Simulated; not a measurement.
# How the geometry moves the gap of Diamond (Fd-3m, 2 atoms a cell)

Wanted: the change of the gap of Diamond (Fd-3m, 2 atoms a cell) on relaxing cell and ions.

Program: an electronic-structure code. Level of theory: PBE, HSE06 and G0W0, plane waves, PAW. Results are calculated unless marked as measured.

**What was measured.**

- Gap 5.47 eV: experimental band gap used as input; bulk crystal (quoted in “Enhanced Electron Emission Performance and Air‐Surface Stability in ScO‐Terminated Diamond for Thermionic Energy Converters”, 2024, pmc:11600692).

- Gap 5.5 eV: band gap, experimental literature value; bulk crystal (quoted in “Fermi level pinning by defects can explain the large reported carbon 1s binding energy variations in diamond”, 2019, arxiv:1902.02958).

This is a report of a sequence of runs, with most program output left out.

## (1) The starting structure

Symmetry: Fd-3m, No. 227, cubic system. Conventional cell: a = 3.567 Å, b = 3.567 Å, c = 3.567 Å, α = 90.00°, β = 90.00°, γ = 90.00°. Nearest to C lie 4 C at 1.54 Å.

The cell and positions come from the Crystallography Open Database and are kept as given unless a step says otherwise.

## (2) PBE bands at the given cell

The cheap functional maps the bands first; the places of the edges decide which points the dearer methods must see.

This step: DFT, PBE, plane waves, PAW; PAW set soft_1.

Input file input.yaml:

```yaml
crystal:
  lattice:
    - [0.0, 1.78337, 1.78337]
    - [1.78337, 0.0, 1.78337]
    - [1.78337, 1.78337, 0.0]
  atoms:
    - { symbol: C, position: [0.0, 0.0, 0.0] }
    - { symbol: C, position: [0.25, 0.25, 0.25] }
kpoints:
  mp_grid: { grid: [12, 12, 12] }
  band_path:
    path:
      - [[0.0, 0.0, 0.0], [0.5, 0.0, 0.5], [0.625, 0.25, 0.625]]
      - [[0.375, 0.375, 0.75], [0.0, 0.0, 0.0], [0.5, 0.5, 0.5], [0.5, 0.25, 0.75], [0.5, 0.0, 0.5]]
    npoints: 10
hamiltonian:
  xc: pbe
  pseudopotentials: { kind: paw, paw: { folder: soft_1 } }
scf:
  occupations: { method: fermi_dirac, width: 0.02 }
  n_extra_bands: 4
output:
  eigenvalues: true
  forces: true
  stress: true
  write_density: true
  write_potential: true
  elf: true
  volumetric_format: npy
```

Run with:

```
$ dft run input.yaml --threads 3 --pin off --max-ram 92160MiB --backend cuda --events-out ev --progress --plain --runs-dir out --devices 1 --max-vram 13GiB
```

The job ended after 12 s (1 × NVIDIA H100 80GB HBM3 (shared by 6 runs) with 3 threads of AMD EPYC 7R13 (Zen 3), shared host; peak memory 0.88 GiB; 9.3 s of CPU time).

This step gave:

```
pressure             : 1.794 GPa
filled bands         : 4
gap                  : 4.141 eV
valence top at       : Γ
conduction bottom at : k = (0.350, 0.000, 0.350)
least direct gap     : 5.592 eV
```

The gap is indirect, with the least direct gap 1.45 eV higher.

## (3) Relaxing cell and ions

Gaps follow bond lengths, so the structure is brought to rest first.

input.yaml, the sections that differ from step 2:

```yaml
kpoints:
  mp_grid: { grid: [10, 10, 10] }
scf:
  occupations: { method: fermi_dirac, width: 0.02 }
relax:
  f_tol: 0.01
  max_steps: 60
  cell: {}
output:
  write_density: true
  write_potential: true
  elf: true
  volumetric_format: npy
# crystal, hamiltonian: as in step 2
```

Run time: 8.5 s. Hardware: 1 × NVIDIA H100 80GB HBM3 (shared by 6 runs) with 3 threads; peak memory 0.89 GiB; 5.3 s of CPU time.

The steps of the relaxation:

| step | energy less that of the first step (eV) | largest force component (eV/Å) | pressure (GPa) | volume (Å³) |
| --- | --- | --- | --- | --- |
| 1 | 0.0000 | 0.0000 | 1.78 | 11.34 |
| 2 | -0.0001 | 0.0000 | 0.70 | 11.37 |
| 3 | -0.0001 | 0.0000 | 0.00 | 11.39 |
| 4* | -0.0003 | 0.0000 | 0.03 | 11.39 |

Relaxation steps marked * repeat the geometry before them on a plane-wave basis chosen anew for their cell, so energy and pressure can jump there.

The run keeps the 48 symmetry operations that it works with, so distortions that break them were not tested.

| conventional cell, symmetrised | before | after | change |
| --- | --- | --- | --- |
| a (Å) | 3.567 | 3.572 | +0.1 % |
| b (Å) | 3.567 | 3.572 | +0.1 % |
| c (Å) | 3.567 | 3.572 | +0.1 % |
| volume (Å³/atom) | 5.67 | 5.69 | +0.4 % |

Final coordinates:

```cif
data_structure
_symmetry_space_group_name_H-M 'P 1'
_symmetry_Int_Tables_number 1
_cell_length_a 2.5254
_cell_length_b 2.5254
_cell_length_c 2.5254
_cell_angle_alpha 60.000
_cell_angle_beta 60.000
_cell_angle_gamma 60.000
_cell_volume 11.39
loop_
_atom_site_label
_atom_site_type_symbol
_atom_site_fract_x
_atom_site_fract_y
_atom_site_fract_z
_atom_site_occupancy
C1 C 0.00000 0.00000 0.00000 1
C2 C 0.25000 0.25000 0.25000 1
```

## (4) PBE at the relaxed cell

Input file input.yaml:

```yaml
crystal:
  lattice:
    - [0.0, 1.7857609571, 1.7857609571]
    - [1.7857609571, 0.0, 1.7857609571]
    - [1.7857609571, 1.7857609571, 0.0]
  atoms:
    - { symbol: C, position: [0.0, 0.0, 0.0] }
    - { symbol: C, position: [0.25, 0.25, 0.25] }
kpoints:
  mp_grid: { grid: [12, 12, 12] }
  band_path:
    path:
      - [[0.0, 0.0, 0.0], [0.5, 0.0, 0.5], [0.625, 0.25, 0.625]]
      - [[0.375, 0.375, 0.75], [0.0, 0.0, 0.0], [0.5, 0.5, 0.5], [0.5, 0.25, 0.75], [0.5, 0.0, 0.5]]
    npoints: 10
hamiltonian:
  xc: pbe
  pseudopotentials: { kind: paw, paw: { folder: soft_1 } }
scf:
  occupations: { method: fermi_dirac, width: 0.02 }
  n_extra_bands: 4
output:
  eigenvalues: true
  forces: true
  stress: true
  write_density: true
  write_potential: true
  elf: true
  volumetric_format: npy
```

It took 12 s on 1 × NVIDIA H100 80GB HBM3 (shared by 6 runs) with 3 threads; peak memory 0.88 GiB.

Numbers from this step:

| Quantity | Value |
| --- | --- |
| pressure | 0.03889 GPa |
| gap | 4.132 eV |
| valence top at | Γ |
| conduction bottom at | k = (0.350, 0.000, 0.350) |
| least direct gap | 5.581 eV |

The gap is indirect, with the least direct gap 1.45 eV higher.

## (5) HSE06 at the relaxed cell

HSE06 mixes in a quarter of exact exchange at short range. Exchange couples all pairs of k points, which makes a full band path dear, so levels are read on the mesh and at chosen points.

This step: DFT, HSE06, plane waves, PAW; PAW set soft_1.

Input file input.yaml:

```yaml
crystal:
  lattice:
    - [0.0, 1.7857609571, 1.7857609571]
    - [1.7857609571, 0.0, 1.7857609571]
    - [1.7857609571, 1.7857609571, 0.0]
  atoms:
    - { symbol: C, position: [0.0, 0.0, 0.0] }
    - { symbol: C, position: [0.25, 0.25, 0.25] }
kpoints:
  mp_grid: { grid: [8, 8, 8] }
  band_path:
    path:
      - [0.0, 0.0, 0.0]
      - [0.5, 0.0, 0.5]
      - [0.625, 0.25, 0.625]
      - [0.375, 0.375, 0.75]
      - [0.5, 0.5, 0.5]
      - [0.5, 0.25, 0.75]
      - [0.35, 0.0, 0.35]
    npoints: 1
hamiltonian:
  xc: hse06
  pseudopotentials: { kind: paw, paw: { folder: soft_1 } }
scf:
  occupations: { method: fixed }
  n_extra_bands: 4
output:
  eigenvalues: true
```

It took 23 s on 1 × NVIDIA H100 80GB HBM3 (shared by 6 runs) with 3 threads; peak memory 1 GiB; 16 s of CPU time.

This step gave:

* gap: 5.279 eV
* valence top at: Γ
* conduction bottom at: k = (0.000, 0.375, 0.375)
* least direct gap: 6.964 eV

The gap stands +1.15 eV against PBE.

## (6) G0W0 at the relaxed cell

G0W0 replaces the xc potential by the self-energy, built once from these orbitals. Only a window of levels is corrected, while the sums run over the empty bands that the input names. This step takes PAW set soft_1 files.

This step: G0W0 on PBE, plane waves, PAW; PAW set soft_1.

Input file input.yaml:

```yaml
crystal:
  lattice:
    - [0.0, 1.7857609571, 1.7857609571]
    - [1.7857609571, 0.0, 1.7857609571]
    - [1.7857609571, 1.7857609571, 0.0]
  atoms:
    - { symbol: C, position: [0.0, 0.0, 0.0] }
    - { symbol: C, position: [0.25, 0.25, 0.25] }
kpoints:
  mp_grid: { grid: [8, 8, 8] }
hamiltonian:
  xc: pbe
  pseudopotentials: { kind: paw, paw: { folder: soft_1 } }
scf:
  occupations: { method: fixed }
gw:
  n_empty_bands: 33
  ecut_chi: 120
  qp_bands: [v2, c2]
  qp_kpoints: band_edges
  screening: { model: contour_deformation }
```

Wall time 19 s (1 × NVIDIA H100 80GB HBM3 (shared by 6 runs) with 3 threads); peak memory 0.96 GiB.

Numbers from this step:

| Property | Result |
| --- | --- |
| bands summed | 37 |
| RPA ε∞ on this mesh (eigenvalues) | 5.778, 5.778, 5.778 |
| plane waves in the screening matrix | 27 |
| G0W0 gap on the mesh | 5.321 eV |
| k of the valence top | 0, 0, 0 |
| k of the conduction bottom | 0, 0.375, 0.375 |
| starting gap on the mesh | 4.132 eV |
| least direct G0W0 gap on the computed points | 7.215 eV |

The gap on the mesh goes from 4.13 eV to 5.32 eV, a correction of +1.19 eV. Between the two edge states, bare exchange in place of the xc potential would open the gap by 7.79 eV, and correlation takes back 6.60 eV.

## (7) G0W0 at the given cell

input.yaml, the sections that differ from step 6:

```yaml
crystal:
  lattice:
    - [0.0, 1.78337, 1.78337]
    - [1.78337, 0.0, 1.78337]
    - [1.78337, 1.78337, 0.0]
  atoms:
    - { symbol: C, position: [0.0, 0.0, 0.0] }
    - { symbol: C, position: [0.25, 0.25, 0.25] }
# kpoints, hamiltonian, scf, gw: as in step 6
```

It took 16 s on 1 × NVIDIA H100 80GB HBM3 (shared by 6 runs) with 3 threads; peak memory 0.96 GiB; 12 s of CPU time.

This step gave:

| Quantity | Value |
| --- | --- |
| bands summed | 37 |
| RPA ε∞ on this mesh (eigenvalues) | 5.772, 5.772, 5.772 |
| plane waves in the screening matrix | 27 |
| G0W0 gap on the mesh | 5.330 eV |
| k of the valence top | 0, 0, 0 |
| k of the conduction bottom | 0, 0.375, 0.375 |
| starting gap on the mesh | 4.141 eV |
| least direct G0W0 gap on the computed points | 7.228 eV |

The gap on the mesh goes from 4.14 eV to 5.33 eV, a correction of +1.19 eV. Between the two edge states, bare exchange in place of the xc potential would open the gap by 7.80 eV, and correlation takes back 6.61 eV.

## (8) Together

G0W0 rows are gaps on the mesh, lowered by the amount that the mesh misses the start's edges, a rough step that assumes the same correction there.

| level | given cell (eV) | relaxed cell (eV) | change (eV) |
| --- | --- | --- | --- |
| PBE | 4.14 | 4.13 | −0.01 |
| HSE06 | - | 5.28 | - |
| G0W0@PBE | 5.33 | 5.32 | −0.01 |

## (9) Outcome

```yaml
volume_change: +0.4 %
pbe_given_cell: 4.14 eV
pbe_relaxed_cell: 4.13 eV
hse06_relaxed_cell: 5.28 eV
g0w0_pbe_relaxed_cell: 5.32 eV
g0w0_pbe_given_cell: 5.33 eV
known_limits: not at the basis limit
```

Relaxation changes the volume by +0.4 % and the gap by −0.01 eV (PBE) and −0.01 eV (G0W0@PBE). Against experiment, by G0W0@PBE at the given cell: the gap of 5.33 eV lies −0.14 eV from the measured 5.47 eV (kind not stated, quoted 2024); the gap of 5.33 eV lies −0.17 eV from the measured 5.5 eV (kind not stated, quoted 2019). The calculation has static nuclei and no excitons; a measured gap holds zero-point and thermal motion, which mostly lowers it. Bands and cutoff are finite, so the gap is not at the basis limit. The miss can reach some tenths of an eV and take either sign; the mesh is an error of its own.

[Paths, hosts, dates, memory and timing lines, banners, echoed tables and standing remarks are left out of the program output.]

[Logs are printed without paths, hosts, clocks, repeated set-up lines and the standing remarks that a program may print on its own settings, such as how far it seeks lower states.]

[Runs of the session that timed out or met a known fault of the program may be left out.]

[Cells called generated may have been cut or substituted from an entry of the Crystallography Open Database or the Materials Project.]

[Hosts, paths, dates, database ids (printed as entryN), source tags and the programs' standing remarks are cut or masked in the printed files.]
